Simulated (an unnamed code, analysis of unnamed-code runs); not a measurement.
# The substitutional impurity Ni_Mg in MgH2 (P4_2/mnm) at charge +1

Aim: the structure, spin and electronic states of Ni_Mg in MgH2 (P4_2/mnm) with charge +1. The model is a cell of 72 host atoms with 1 Mg taken out and 1 Ni put in.

Main program and level: unnamed code; plane-wave PAW DFT, PBEsol+U (4 eV); relaxation and single points of a defect supercell at fixed charge in a uniform background.

### 1. The starting structure

The cell holds 72 atoms: 23 Mg, 48 H and 1 Ni. Its edges and angles: a = 8.954 Å, b = 8.954 Å, c = 9.023 Å, α = 90.0°, β = 90.0°, γ = 90.0°. It derives from MgH2 (space group P4_2/mnm). Nearest the centre at fractional (0.500, 0.500, 0.667): Ni68 at 0.00 Å, H71 at 1.93 Å, H15 at 1.93 Å, H28 at 1.95 Å, H48 at 1.95 Å, H34 at 1.95 Å, H54 at 1.95 Å, Mg62 at 3.01 Å. The cell carries charge +1.

Known beforehand: the electronic dielectric constant, (4.16, 4.16, 4.21), and the static one, (11.89, 11.89, 8.50), computed on the host (DFPT, PBEsol).

The cell's shortest repeat is 9.0 Å.

Spin is on, and the cell's moment is fixed at 1 μB.

### 2. Relaxing the atoms, PBEsol+U (4 eV)

Random displacements of about 0.05 Å break the site symmetry at the start, so that the relaxation can reach a distorted minimum if there is one. Forces are taken at the zone centre alone. The cell holds 1 electron fewer than the neutral one, with a uniform background that keeps it neutral on the whole. The electron count is odd, so at least one spin is unpaired; this run locks the moment at 1 μB.

Contents of qp1_M1.relax_smeared/input.yaml:

```yaml
crystal:
  lattice:
    - [8.95437022, 0.0, 0.0]
    - [0.0, 8.95437022, 0.0]
    - [0.0, 0.0, 9.02322211]
  atoms:
    - { symbol: Mg, position: [0.25, 0.25, 0.16666667] }
    - { symbol: Mg, position: [0.0, 0.0, 0.0] }
    - { symbol: H, position: [0.34777188, 0.34777188, 0.0] }
    - { symbol: H, position: [0.40222812, 0.09777188, 0.16666667] }
    - { symbol: H, position: [0.15222812, 0.15222812, 0.0] }
    - { symbol: H, position: [0.09777188, 0.40222812, 0.16666667] }
    - { symbol: Mg, position: [0.25, 0.25, 0.5] }
    - { symbol: Mg, position: [0.0, 0.0, 0.33333333] }
    - { symbol: H, position: [0.34777188, 0.34777188, 0.33333333] }
    - { symbol: H, position: [0.40222812, 0.09777188, 0.5] }
    - { symbol: H, position: [0.15222812, 0.15222812, 0.33333333] }
    - { symbol: H, position: [0.09777188, 0.40222812, 0.5] }
    - { symbol: Mg, position: [0.25, 0.25, 0.83333333] }
    - { symbol: Mg, position: [0.0, 0.0, 0.66666667] }
    - { symbol: H, position: [0.34777188, 0.34777188, 0.66666667] }
    - { symbol: H, position: [0.40222812, 0.09777188, 0.83333333] }
    - { symbol: H, position: [0.15222812, 0.15222812, 0.66666667] }
    - { symbol: H, position: [0.09777188, 0.40222812, 0.83333333] }
    - { symbol: Mg, position: [0.25, 0.75, 0.16666667] }
    - { symbol: Mg, position: [0.0, 0.5, 0.0] }
    - { symbol: H, position: [0.34777188, 0.84777188, 0.0] }
    - { symbol: H, position: [0.40222812, 0.59777188, 0.16666667] }
    - { symbol: H, position: [0.15222812, 0.65222812, 0.0] }
    - { symbol: H, position: [0.09777188, 0.90222812, 0.16666667] }
    - { symbol: Mg, position: [0.25, 0.75, 0.5] }
    - { symbol: Mg, position: [0.0, 0.5, 0.33333333] }
    - { symbol: H, position: [0.34777188, 0.84777188, 0.33333333] }
    - { symbol: H, position: [0.40222812, 0.59777188, 0.5] }
    - { symbol: H, position: [0.15222812, 0.65222812, 0.33333333] }
    - { symbol: H, position: [0.09777188, 0.90222812, 0.5] }
    - { symbol: Mg, position: [0.25, 0.75, 0.83333333] }
    - { symbol: Mg, position: [0.0, 0.5, 0.66666667] }
    - { symbol: H, position: [0.34777188, 0.84777188, 0.66666667] }
    - { symbol: H, position: [0.40222812, 0.59777188, 0.83333333] }
    - { symbol: H, position: [0.15222812, 0.65222812, 0.66666667] }
    - { symbol: H, position: [0.09777188, 0.90222812, 0.83333333] }
    - { symbol: Mg, position: [0.75, 0.25, 0.16666667] }
    - { symbol: Mg, position: [0.5, 0.0, 0.0] }
    - { symbol: H, position: [0.84777188, 0.34777188, 0.0] }
    - { symbol: H, position: [0.90222812, 0.09777188, 0.16666667] }
    - { symbol: H, position: [0.65222812, 0.15222812, 0.0] }
    - { symbol: H, position: [0.59777188, 0.40222812, 0.16666667] }
    - { symbol: Mg, position: [0.75, 0.25, 0.5] }
    - { symbol: Mg, position: [0.5, 0.0, 0.33333333] }
    - { symbol: H, position: [0.84777188, 0.34777188, 0.33333333] }
    - { symbol: H, position: [0.90222812, 0.09777188, 0.5] }
    - { symbol: H, position: [0.65222812, 0.15222812, 0.33333333] }
    - { symbol: H, position: [0.59777188, 0.40222812, 0.5] }
    - { symbol: Mg, position: [0.75, 0.25, 0.83333333] }
    - { symbol: Mg, position: [0.5, 0.0, 0.66666667] }
    - { symbol: H, position: [0.84777188, 0.34777188, 0.66666667] }
    - { symbol: H, position: [0.90222812, 0.09777188, 0.83333333] }
    - { symbol: H, position: [0.65222812, 0.15222812, 0.66666667] }
    - { symbol: H, position: [0.59777188, 0.40222812, 0.83333333] }
    - { symbol: Mg, position: [0.75, 0.75, 0.16666667] }
    - { symbol: Mg, position: [0.5, 0.5, 0.0] }
    - { symbol: H, position: [0.84777188, 0.84777188, 0.0] }
    - { symbol: H, position: [0.90222812, 0.59777188, 0.16666667] }
    - { symbol: H, position: [0.65222812, 0.65222812, 0.0] }
    - { symbol: H, position: [0.59777188, 0.90222812, 0.16666667] }
    - { symbol: Mg, position: [0.75, 0.75, 0.5] }
    - { symbol: Mg, position: [0.5, 0.5, 0.33333333] }
    - { symbol: H, position: [0.84777188, 0.84777188, 0.33333333] }
    - { symbol: H, position: [0.90222812, 0.59777188, 0.5] }
    - { symbol: H, position: [0.65222812, 0.65222812, 0.33333333] }
    - { symbol: H, position: [0.59777188, 0.90222812, 0.5] }
    - { symbol: Mg, position: [0.75, 0.75, 0.83333333] }
    - { symbol: Ni, position: [0.5, 0.5, 0.66666667], spin: 1.0 }
    - { symbol: H, position: [0.84777188, 0.84777188, 0.66666667] }
    - { symbol: H, position: [0.90222812, 0.59777188, 0.83333333] }
    - { symbol: H, position: [0.65222812, 0.65222812, 0.66666667] }
    - { symbol: H, position: [0.59777188, 0.90222812, 0.83333333] }
  host:
    repeats: [2, 2, 3]
    atoms:
      - { symbol: Mg, position: [0.5, 0.5, 0.5] }
      - { symbol: Mg, position: [0.0, 0.0, 0.0] }
      - { symbol: H, position: [0.69554375, 0.69554375, 0.0] }
      - { symbol: H, position: [0.80445625, 0.19554375, 0.5] }
      - { symbol: H, position: [0.30445625, 0.30445625, 0.0] }
      - { symbol: H, position: [0.19554375, 0.80445625, 0.5] }
total_charge: 1
basis:
  ecutwfc: 420
  xc_grid: 2
hamiltonian:
  xc: pbesol
  hubbard: { sites: [{ species: Ni, l: d, u_eff: 4.0 }] }
kpoints:
  mp_grid: { grid: [1, 1, 1] }
magnetization:
  spin_polarized: true
  initial_magnetization: 1
  spin_locking: { lock_magnetization: hard }
scf:
  occupations: { method: fermi_dirac, width: 0.01 }
  max_iter: 80
output:
  forces: true
  charged_corrections:
    epsilon: [4.16, 4.16, 4.21]
    static_epsilon: [11.89, 11.89, 8.5]
    defect_position: [0.5, 0.5, 0.666667]
relax:
  f_tol: 0.01
  max_steps: 80
  random_displacement: { amplitude: 0.05, seed: 9596 }
checkpoint:
  write: "../qp1_M1.relax_smeared.run"
  compress: false
  write_wavefunctions: true
  write_every: 100000
```

Command:

```sh
> dft run input.yaml --threads 4 --pin off --max-ram 7536MiB --backend cpu --events-out ev --progress --plain --runs-dir out
```

Numbers of over 12 decimals in the logs are rounded to 6 here.

What it wrote:

```text
[... repeated set-up lines and file paths are left out, and long positions are rounded to six places ...]
Mg: projections on atomic orbitals take those of the free atom [He] 2s2 2p6 3s2, of charge +0.00 (hamiltonian.pseudopotentials.projection_atoms); the dataset's partial waves leave at most 2.0e-8 of an orbital's norm unspanned inside its sphere
H: projections on atomic orbitals take those of the free atom 1s1, of charge +0.00 (hamiltonian.pseudopotentials.projection_atoms); the dataset's partial waves leave at most 1.2e-11 of an orbital's norm unspanned inside its sphere
Ni: projections on atomic orbitals take those of the free atom [Ne] 3s2 3p6 3d8 4s2, of charge +0.00 (hamiltonian.pseudopotentials.projection_atoms); the dataset's partial waves leave at most 1.6e-6 of an orbital's norm unspanned inside its sphere
Engine: dft, aarch64-unknown-linux-gnu
Pseudopotentials: kind: paw
Pseudopotential: Mg, paw, valence charge 10, recommended cutoff 420 eV (normal), Mg.paw
Pseudopotential: H, paw, valence charge 1, recommended cutoff 420 eV (normal), H.paw
Pseudopotential: Ni, paw, valence charge 18, recommended cutoff 420 eV (normal), Ni.paw
Functional definition: PBEsol
  exchange = pbesol_x
  correlation = pbesol_c
Crystal: 72 atoms, lattice volume = 723.489 Å³
Basis set: ecut = 420 eV, 14111 PW (Γ), exchange–correlation on 120×120×128 points (8 copies of the dense FFT grid, shifted against one another)
Bands: 220, of which v1, the nominal top of the filled ones, is band 148 counted from 1 (147 counted from 0)
Symmetry: 1 space group operations
k-points: 1
Non-local potential: Mg, projectors of the file, l = 0: 3, l = 1: 2, l = 2: 1
Non-local potential: H, projectors of the file, l = 0: 2, l = 1: 1
Non-local potential: Ni, projectors of the file, l = 0: 3, l = 1: 2, l = 2: 3, l = 3: 1
PAW form: soft (Blöchl's): semilocal exchange-correlation on the pseudo side does not see the compensation charge
PAW frozen core: Mg, regenerated for the run's functional, and the local potential with it (the file was generated under x = pbe(κ = 0.804, μ = 0.219515), c = pbe(β = 0.066725))
PAW frozen core: Ni, regenerated for the run's functional, and the local potential with it (the file was generated under x = pbe(κ = 0.804, μ = 0.219515), c = pbe(β = 0.066725))
PAW one-centre angular grid: Mg, 110 points (default); XC on 64 Gauss nodes
PAW one-centre angular grid: H, 110 points (default); XC on 64 Gauss nodes
PAW one-centre angular grid: Ni, 590 points (default); XC on 64 Gauss nodes
Initial density: superposition of atomic densities (chi_scale 0.1, normalization cell, long waves kept (reshape's long-wave potential 0.40 eV rms))
Starting moments: Σ|m| = 1 μB on 1 of 72 sites
Initial wavefunctions: pseudopotential atomic-orbital guess
Functional: x = pbesol(κ = 0.804, μ = 0.123457), c = pbesol(β = 0.046)
SCF iter   1: F=—  HF=-50560.988672 eV  |F-HF|=—  |Δ(HF+E_count)|=         —  Δρ=6.73e-2 (↑5.91e-2 ↓6.73e-2)  dr2=1.11e2  dr2_m=4.77e-1  M=1.000 μB ∫|m|=1.715 μB  β_m=0.30  ethr=3.10e-3  ⟨swp⟩=6.0  Hψ=1741  notcnv=0  defer=31
preconditioner: auto → Resta (q_TF=auto, 2.349 Å⁻¹)  ε∞=2.9  [insulator: Δε(μ)=0.060 eV  Ē_g=10.061 eV  σ=0.010 eV  W_gap=0.91  n_scr=170 (ndim 8)  ℏωp=14.0 eV  f_vac=0.000  D(μ)=9.04/eV (n_scr^D=32)  ε∞_Penn≈2.9]
spin=Collinear: Resta preconditioning applied to the charge; magnetization (m = ρ↑ − ρ↓) channel mixes plain (no charge-response kernel on spin).
SCF iter   2: F=—  HF=-50556.074079 eV  |F-HF|=—  |Δ(HF+E_count)|=    4.91e0  Δρ=7.04e-2 (↑4.25e-2 ↓7.04e-2)  dr2=6.79e1  dr2_m=1.81e0  M=1.000 μB ∫|m|=1.055 μB  β_m=0.26  ethr=3.10e-3  ⟨swp⟩=4.0  Hψ=930  notcnv=0  defer=134
SCF iter   3: F=—  HF=-50546.864659 eV  |F-HF|=—  |Δ(HF+E_count)|=    9.21e0  Δρ=2.29e-2 (↑2.22e-2 ↓2.29e-2)  dr2=1.40e1  dr2_m=9.49e-2  M=1.000 μB ∫|m|=1.373 μB  β_m=0.26  ethr=3.10e-3  ⟨swp⟩=3.5  Hψ=869  notcnv=0  defer=134
SCF iter   4: F=—  HF=-50543.862916 eV  |F-HF|=—  |Δ(HF+E_count)|=    3.00e0  Δρ=1.43e-2 (↑1.11e-2 ↓1.43e-2)  dr2=4.68e0  dr2_m=7.73e-2  M=1.000 μB ∫|m|=1.537 μB  β_m=0.41  ethr=3.10e-3  ⟨swp⟩=2.0  Hψ=541  notcnv=0  defer=136
SCF iter   5: F=—  HF=-50542.946685 eV  |F-HF|=—  |Δ(HF+E_count)|=   9.16e-1  Δρ=3.97e-3 (↑3.97e-3 ↓3.09e-3)  dr2=9.26e-2  dr2_m=4.42e-2  M=1.000 μB ∫|m|=1.705 μB  β_m=0.71  ethr=1.59e-3  ⟨swp⟩=3.0  Hψ=513  notcnv=0  defer=135
SCF iter   6: F=—  HF=-50543.393014 eV  |F-HF|=—  |Δ(HF+E_count)|=         —  Δρ=8.88e-3 (↑8.88e-3 ↓5.54e-3)  dr2=7.32e-1  dr2_m=2.82e-1  M=1.000 μB ∫|m|=1.701 μB  β_m=1.00  ethr=3.14e-5  ⟨swp⟩=3.5  Hψ=819  notcnv=0  defer=135
Mixer restart at iter 6: flushing history
SCF iter   7: F=—  HF=-50543.224022 eV  |F-HF|=—  |Δ(HF+E_count)|=   1.69e-1  Δρ=9.03e-3 (↑9.03e-3 ↓2.76e-3)  dr2=1.13e0  dr2_m=1.36e-1  M=1.000 μB ∫|m|=1.970 μB  β_m=0.71  ethr=1.69e-5  ⟨swp⟩=4.5  Hψ=824  notcnv=0  defer=135
SCF iter   8: F=—  HF=-50543.082198 eV  |F-HF|=—  |Δ(HF+E_count)|=   1.42e-1  Δρ=7.70e-3 (↑4.25e-3 ↓7.70e-3)  dr2=7.67e-1  dr2_m=4.51e-2  M=1.000 μB ∫|m|=1.957 μB  β_m=0.68  ethr=1.69e-5  ⟨swp⟩=5.0  Hψ=898  notcnv=0  defer=135
SCF iter   9: F=—  HF=-50543.374521 eV  |F-HF|=—  |Δ(HF+E_count)|=   2.92e-1  Δρ=1.63e-2 (↑1.06e-2 ↓1.63e-2)  dr2=4.68e0  dr2_m=1.38e-1  M=1.000 μB ∫|m|=2.270 μB  β_m=0.44  ethr=1.69e-5  ⟨swp⟩=4.5  Hψ=727  notcnv=0  defer=135  recentre
SCF iter  10: F=—  HF=-50543.011998 eV  |F-HF|=—  |Δ(HF+E_count)|=   3.63e-1  Δρ=1.69e-3 (↑1.69e-3 ↓1.64e-3)  dr2=5.39e-2  dr2_m=1.07e-2  M=1.000 μB ∫|m|=1.965 μB  β_m=0.45  ethr=1.69e-5  ⟨swp⟩=4.5  Hψ=908  notcnv=0  defer=135
SCF iter  11: F=—  HF=-50543.013053 eV  |F-HF|=—  |Δ(HF+E_count)|=   1.05e-3  Δρ=8.82e-4 (↑7.31e-4 ↓8.82e-4)  dr2=1.56e-2  dr2_m=1.32e-3  M=1.000 μB ∫|m|=1.912 μB  β_m=0.68  ethr=1.69e-5  ⟨swp⟩=2.5  Hψ=512  notcnv=0  defer=135
Mixer restart at iter 11: flushing history
SCF iter  12: F=—  HF=-50542.034498 eV  |F-HF|=—  |Δ(HF+E_count)|=         —  Δρ=1.97e-3 (↑1.97e-3 ↓1.36e-3)  dr2=5.39e-2  dr2_m=1.22e-2  M=1.000 μB ∫|m|=1.970 μB  β_m=1.00  ethr=5.27e-6  ⟨swp⟩=5.5  Hψ=575  notcnv=0  defer=135
Mixer restart at iter 12: flushing history
SCF iter  13: F=—  HF=-50543.051206 eV  |F-HF|=—  |Δ(HF+E_count)|=    1.02e0  Δρ=5.88e-3 (↑5.88e-3 ↓1.44e-3)  dr2=4.55e-1  dr2_m=5.34e-2  M=1.000 μB ∫|m|=1.982 μB  β_m=0.68  ethr=1.69e-5  ⟨swp⟩=3.5  Hψ=764  notcnv=0  defer=135
SCF iter  14: F=—  HF=-50543.103558 eV  |F-HF|=—  |Δ(HF+E_count)|=   5.24e-2  Δρ=5.55e-3 (↑5.55e-3 ↓4.71e-3)  dr2=6.14e-1  dr2_m=3.79e-2  M=1.000 μB ∫|m|=2.012 μB  β_m=0.46  ethr=1.69e-5  ⟨swp⟩=4.5  Hψ=826  notcnv=0  defer=135
[...]
relax step  13: F+E_penalty+E_count = -50545.78702498 eV  Δ(F+E_penalty+E_count) = +7.058e-4 eV  max|allowed force component| = 4.496e-2 eV/Å  Δτ_max = 0.0250 Å  (8 SCF iters, dr2 threshold 1.37e-7 eV, rejected (line search))
SCF iter   1: F=—  HF=-50545.788830 eV  |F-HF|=—  |Δ(HF+E_count)|=         —  Δρ=4.86e-4 (↑4.71e-4 ↓4.86e-4)  dr2=2.94e-3  dr2_m=4.22e-4  M=1.000 μB ∫|m|=1.152 μB  β_m=0.30  ethr=9.66e-6  ⟨swp⟩=5.5  Hψ=1037  notcnv=0  defer=136
SCF iter   2: F=—  HF=-50545.788813 eV  |F-HF|=—  |Δ(HF+E_count)|=   1.70e-5  Δρ=3.63e-4 (↑3.63e-4 ↓3.28e-4)  dr2=1.44e-3  dr2_m=2.15e-4  M=1.000 μB ∫|m|=1.152 μB  β_m=0.59  ethr=9.97e-7  ⟨swp⟩=2.0  Hψ=510  notcnv=0  defer=136
SCF iter   3: F=—  HF=-50545.789453 eV  |F-HF|=—  |Δ(HF+E_count)|=   6.40e-4  Δρ=6.41e-4 (↑4.32e-4 ↓6.41e-4)  dr2=6.03e-3  dr2_m=1.17e-4  M=1.000 μB ∫|m|=1.153 μB  β_m=0.32  ethr=4.89e-7  ⟨swp⟩=2.5  Hψ=607  notcnv=0  defer=136  recentre
SCF iter   4: F=—  HF=-50545.788712 eV  |F-HF|=—  |Δ(HF+E_count)|=   7.40e-4  Δρ=8.58e-5 (↑8.58e-5 ↓7.10e-5)  dr2=7.40e-5  dr2_m=1.84e-5  M=1.000 μB ∫|m|=1.152 μB  β_m=0.62  ethr=4.89e-7  ⟨swp⟩=2.5  Hψ=606  notcnv=0  defer=136
SCF iter   5: F=—  HF=-50545.788722 eV  |F-HF|=—  |Δ(HF+E_count)|=   9.50e-6  Δρ=1.75e-5 (↑1.39e-5 ↓1.75e-5)  dr2=1.64e-6  dr2_m=1.21e-6  M=1.000 μB ∫|m|=1.152 μB  β_m=0.81  ethr=2.51e-8  ⟨swp⟩=2.0  Hψ=599  notcnv=0  defer=136
SCF iter   6: F=—  HF=-50545.788724 eV  |F-HF|=—  |Δ(HF+E_count)|=   1.80e-6  Δρ=9.48e-6 (↑4.60e-6 ↓9.48e-6)  dr2=7.93e-7  dr2_m=1.15e-7  M=1.000 μB ∫|m|=1.152 μB  β_m=0.90  ethr=5.55e-10  ⟨swp⟩=2.0  Hψ=599  notcnv=0  defer=136
iter 7 did not close the SCF: its close was put off for a magnetic moment that had not settled (scf_convergence_deferred on its scf_iter line)
SCF iter   7: F=-50545.788724 eV  HF=-50545.788724 eV  |F-HF|=3.40e-8  |Δ(HF+E_count)|=   7.31e-8  Δρ=1.86e-6 (↑1.86e-6 ↓1.38e-6)  dr2=4.50e-8  dr2_m=3.90e-9  M=1.000 μB ∫|m|=1.152 μB  β_m=0.95  ethr=3.39e-11  ⟨swp⟩=2.0  Hψ=1329  notcnv=0
SCF iter   8: F=-50545.788724 eV  HF=-50545.788724 eV  |F-HF|=3.03e-9  |Δ(HF+E_count)|=   3.04e-9  Δρ=5.71e-7 (↑5.71e-7 ↓3.13e-7)  dr2=3.53e-9  dr2_m=4.23e-10  M=1.000 μB ∫|m|=1.152 μB  ethr=1.52e-11  ⟨swp⟩=2.0  Hψ=1011  notcnv=0
SCF 14 converged in 8 iterations: F = -50545.788724 eV  dr2 = 3.53e-9
relax step  14: F+E_penalty+E_count = -50545.78872360 eV  Δ(F+E_penalty+E_count) = -9.928e-4 eV  max|allowed force component| = 7.056e-3 eV/Å  Δτ_max = 0.0086 Å  (8 SCF iters, accepted)
NSCF: frozen V_eff on 1 k-points
the search or the solves at the SCF's close seem to have found levels that the self-consistency loop had missed (the run counts 2). By its estimate they hold under 1e-12 electrons; where the run keeps them, the occupations were computed again with them
SCF converged after 8 iterations
Stability checked in part: among states of this total moment the steps that led to this state did not find it unstable. No probe was made; neither looks for a lower state of another moment (fixed_total_moment; see scf.lower_state_search)
Magnetization: 1.0000 μB (148.0000 up, 147.0000 down)
Absolute magnetization: 1.1517 μB (∫|ρ↑−ρ↓|, with the PAW one-centre terms)
Spin contamination: 0.0075 ħ² per cell (⟨S²⟩ above its minimum at these occupations)
Per-site moments (μB) at R_I (Å): [(-4.028363264348832e-5, 0.794885), (7.706115692777274e-5, 0.799501), (-0.000421787, 0.783462), [... 69 left out ...]
Free energy (F): -50545.788724 eV
Harris-Foulkes:  -50545.788724 eV  (|F-HF|=3.03e-9)
Internal energy: -50545.788724 eV  (E = F + TS)
E sigma→0 (E₀):  -50545.788724 eV
Fermi energy:    3.784785 (↑ 3.784785, ↓ 3.138411) eV
--- Per-component energies (eV) ---
  E_band       = -9132.084837
  E_kinetic    = 2678.942575
  E_local      = -45183.852636  (includes V_loc(G=0)·N_el)
  E_nonlocal   = 2900.858748
  E_hartree    = 16579.392640
  E_xc         = -1167.129907
  E_vxc        = -1516.351437  (∫ρ·V_xc dr)
  E_hubbard    = 1.593763  (on-site DFT+U / exact-exchange correction)
  E_vhub       = -14.277291  (the Hubbard potential's part of the band-sum identity)
  E_paw        = -8079.180889  (= ΣΔE_a)
  E_vpaw       = -1156.125999  (= ΣTr[D̂ρ^β])
  E_aug_tail   = -0.059496  (compensation charges beyond the density's cutoff)
  E_ewald      = -18277.904641
  E_core_change = 1.551121  (= ΣΔE_core)
  E_smearing   = -0.000000  (= −TS)
  E_closure    = 0.000000  (closes the sum)
  E_deformation_potential = 10.218183  (in the stress; not in F)
  Σ components = -50545.788724   (vs F -50545.788724, Δ=0.00e0)
--- Forces (eV/Å), atoms counted from 1 ---
  atom   1  Mg     0.00023226    -0.00011797     0.00026821
  atom   2  Mg    -0.00128304    -0.00023059     0.00102203
  [... 12 atoms left out ...]
  atom  15  H      0.00705612     0.00600293    -0.00031548
  [... 12 atoms left out ...]
  atom  28  H      0.00089634    -0.00085384     0.00190920
  [... 5 atoms left out ...]
  atom  34  H      0.00104200    -0.00019567     0.00094114
  [... 13 atoms left out ...]
  atom  48  H     -0.00090426     0.00014186     0.00055635
  [... 2 atoms left out ...]
  atom  51  H      0.00303505    -0.00037143    -0.00119710
  [... 2 atoms left out ...]
  atom  54  H     -0.00086459     0.00065829    -0.00137307
  [... 1 atom left out ...]
  atom  56  Mg    -0.00236073     0.00114418    -0.00485942
  [... 5 atoms left out ...]
  atom  62  Mg     0.00071391    -0.00210996     0.00509123
  [... 5 atoms left out ...]
  atom  68  Ni    -0.00470119    -0.00451037     0.00002498
  [... 2 atoms left out ...]
  atom  71  H     -0.00095792    -0.00173577     0.00012766
  [... 1 atom left out ...]
  max |Σ_I F_I| component: 8.26e-6 eV/Å
--- Charged-cell corrections in eV (Makov–Payne, q = +1.000 e, ε = [11.890, 11.890, 8.500]) ---
  F (periodic)     = -50545.788724  (uncorrected; the corrections below are reported, never added to it)
  E_corr1          = +0.211756  (monopole, q²α_M/2ε̄L, of the cell on which ε is isotropic)
  F Makov-Payne    = -50545.576968  (F + E_corr1; no measured alignment; for a localised charge, not one spread in a band: unchecked)
  no potential alignment in this run, which stands beside a crystal: run the host's input off dft write-host-input, and read the two finished runs by dft place-levels (neither reads a slab, a wire or a sheet, whose cell leaves a vacuum)
--- Band table (eV) ---
  k-point 0 ↑: bands = ["-99.9494", "-71.4872", "-71.4858", "-71.3742", [... 212 left out ...] "13.8103", "13.8181", "13.8695", "13.8749"]
  k-point 0 ↓: bands = ["-99.2270", "-71.4825", "-71.4810", "-71.3739", [... 212 left out ...] "13.8278", "13.8330", "13.8987", "13.9162"]
Occupation matrices written to <dir>
--- The result so far, ahead of a search for a lower minimum behind the relaxation; the run's own can be another ---
--- Relaxed structure (14 steps of the walk, 10 accepted, 0 SCFs on fresh bases) ---
  F+E_penalty+E_count = -50545.78872360 eV   max|allowed force component| = 7.056e-3 eV/Å
  atoms:
    - { symbol: Mg, position: [0.250634, 0.250221, 0.167024] }
    - { symbol: Mg, position: [-0.003000, 0.003393, 0.001207] }
    [... 12 atoms left out ...]
    - { symbol: H, position: [0.377622, 0.377245, 0.667024] }
    [... 12 atoms left out ...]
    - { symbol: H, position: [0.409470, 0.590652, 0.526503] }
    [... 5 atoms left out ...]
    - { symbol: H, position: [0.412950, 0.587260, 0.786303] }
    [... 13 atoms left out ...]
    - { symbol: H, position: [0.587796, 0.412641, 0.547554] }
    [... 2 atoms left out ...]
    - { symbol: H, position: [0.856295, 0.340884, 0.666333] }
    [... 2 atoms left out ...]
    - { symbol: H, position: [0.591126, 0.409086, 0.807435] }
    [... 1 atom left out ...]
    - { symbol: Mg, position: [0.507970, 0.492500, -0.004831] }
    [... 5 atoms left out ...]
    - { symbol: Mg, position: [0.492988, 0.507542, 0.338813] }
    [... 5 atoms left out ...]
    - { symbol: Ni, position: [0.500302, 0.499878, 0.666959] }
    [... 2 atoms left out ...]
    - { symbol: H, position: [0.622775, 0.622491, 0.666976] }
    [... 73 atoms left out ...]
```

Elapsed: 1.9 min, on 4 threads of Arm Neoverse V2, shared host; peak memory 1.2 GiB; 7.3 min of CPU time.

(Continued in part 2 of 2.)

[Logs are printed without paths, hosts, clocks, repeated set-up lines and the standing remarks that a program may print on its own settings, such as how far it seeks lower states.]

[Hosts, paths, dates, database ids (printed as entryN), source tags and the programs' standing remarks are cut or masked in the printed files.]

[A defect's name tells the site on which it was built; relaxed atoms can leave that site.]

[For some hosts the program warned that the k-mesh of the response run may be too coarse for force constants and the static dielectric constant; such warnings are not shown here.]
